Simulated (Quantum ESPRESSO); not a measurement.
# Calculated records

```cif
data_bas
_symmetry_space_group_name_H-M 'F-43m'
_symmetry_Int_Tables_number 216
_cell_length_a 4.7468
_cell_length_b 4.7468
_cell_length_c 4.7468
_cell_angle_alpha 90.000
_cell_angle_beta 90.000
_cell_angle_gamma 90.000
_cell_volume 106.95
loop_
_atom_site_label
_atom_site_type_symbol
_atom_site_symmetry_multiplicity
_atom_site_Wyckoff_symbol
_atom_site_fract_x
_atom_site_fract_y
_atom_site_fract_z
_atom_site_occupancy
B1 B 4 a 0.00000 0.00000 0.00000 1
As1 As 4 d 0.25000 0.25000 0.75000 1
_calc_subject 'BAs (F-43m): modes at Γ and the response to a field'
_calc_method 'DFT LDA, scalar-relativistic, plane waves, GBRV ultrasoft pseudopotentials'
_calc_program 'Quantum ESPRESSO 7.5'
_calc_settings_of_one_run 'cutoff 50 Ry, 8×8×8 k-mesh, fixed occupations, response threshold 1.00e-18, field response on, q point (0, 0, 0)'
_calc_notes 'The field response is not converged in its k mesh. ε∞, the Born charges and what follows from them are probably not converged in the k mesh. These are harmonic frequencies at zero temperature: anharmonic shifts and linewidths and thermal expansion are left out.'
_calc_space_group_after_relaxation 'F-43m'
_calc_volume_per_atom '13.4 Å³'
_calc_gap_on_the_k_mesh '1.12 eV'
_calc_highest_optical_zone_centre_mode_no_lo_to_term '702.7 cm⁻¹'
_calc_highest_mode_moved_by_the_lo_to_term_probably_not_converged_in_the_k_mesh '706.5 cm⁻¹'
_calc_mean_high_frequency_dielectric_constant_probably_not_converged_in_the_k_mesh '10.1'
_calc_largest_born_charge_in_size_third_of_the_trace_probably_not_converged_in_the_k_mesh '0.570 e'
_calc_mean_static_dielectric_constant_probably_not_converged_in_the_k_mesh '10.2'
_calc_imaginary_optical_modes_at_the_zone_centre_no_q_mesh_in_this_session 'none'
```

Wall times in the study that this comes from, which may hold more runs than are used here (LDA, BAs, 2 atoms), on shared hosts:

| program | run | k-mesh | cutoff | hardware | runs | wall time |
| --- | --- | --- | --- | --- | --- | --- |
| Quantum ESPRESSO's pw.x | SCF | 6×6×6 | 50 Ry | 4 MPI ranks of Arm Neoverse V2 | 1 | 1.6 s |
| Quantum ESPRESSO's pw.x | cell relaxation | 8×8×8 | 60 Ry | 4 MPI ranks of Arm Neoverse V2 | 1 | 10 s |
| Quantum ESPRESSO's pw.x | SCF | 8×8×8 | 50 Ry | 4 MPI ranks of Arm Neoverse V2 | 1 | 2.8 s |
| Quantum ESPRESSO's ph.x | phonons by linear response | 8×8×8 | 50 Ry | 4 MPI ranks of Arm Neoverse V2 | 1 | 24 s |
| Quantum ESPRESSO's dynmat.x | zone-centre modes, IR and Raman | 8×8×8 | 50 Ry | 1 thread of Arm Neoverse V2 | 2 | 0.45 s each |

Each time is that of one step. Some steps read the files of earlier runs, which need not all be listed here.

[Host names and launcher messages were left out of these logs when they were recorded.]

[Logs are printed without paths, hosts, clocks, repeated set-up lines and the standing remarks that a program may print on its own settings, such as how far it seeks lower states.]

[Hosts, paths, dates, database ids (printed as entryN), source tags and the programs' standing remarks are cut or masked in the printed files.]
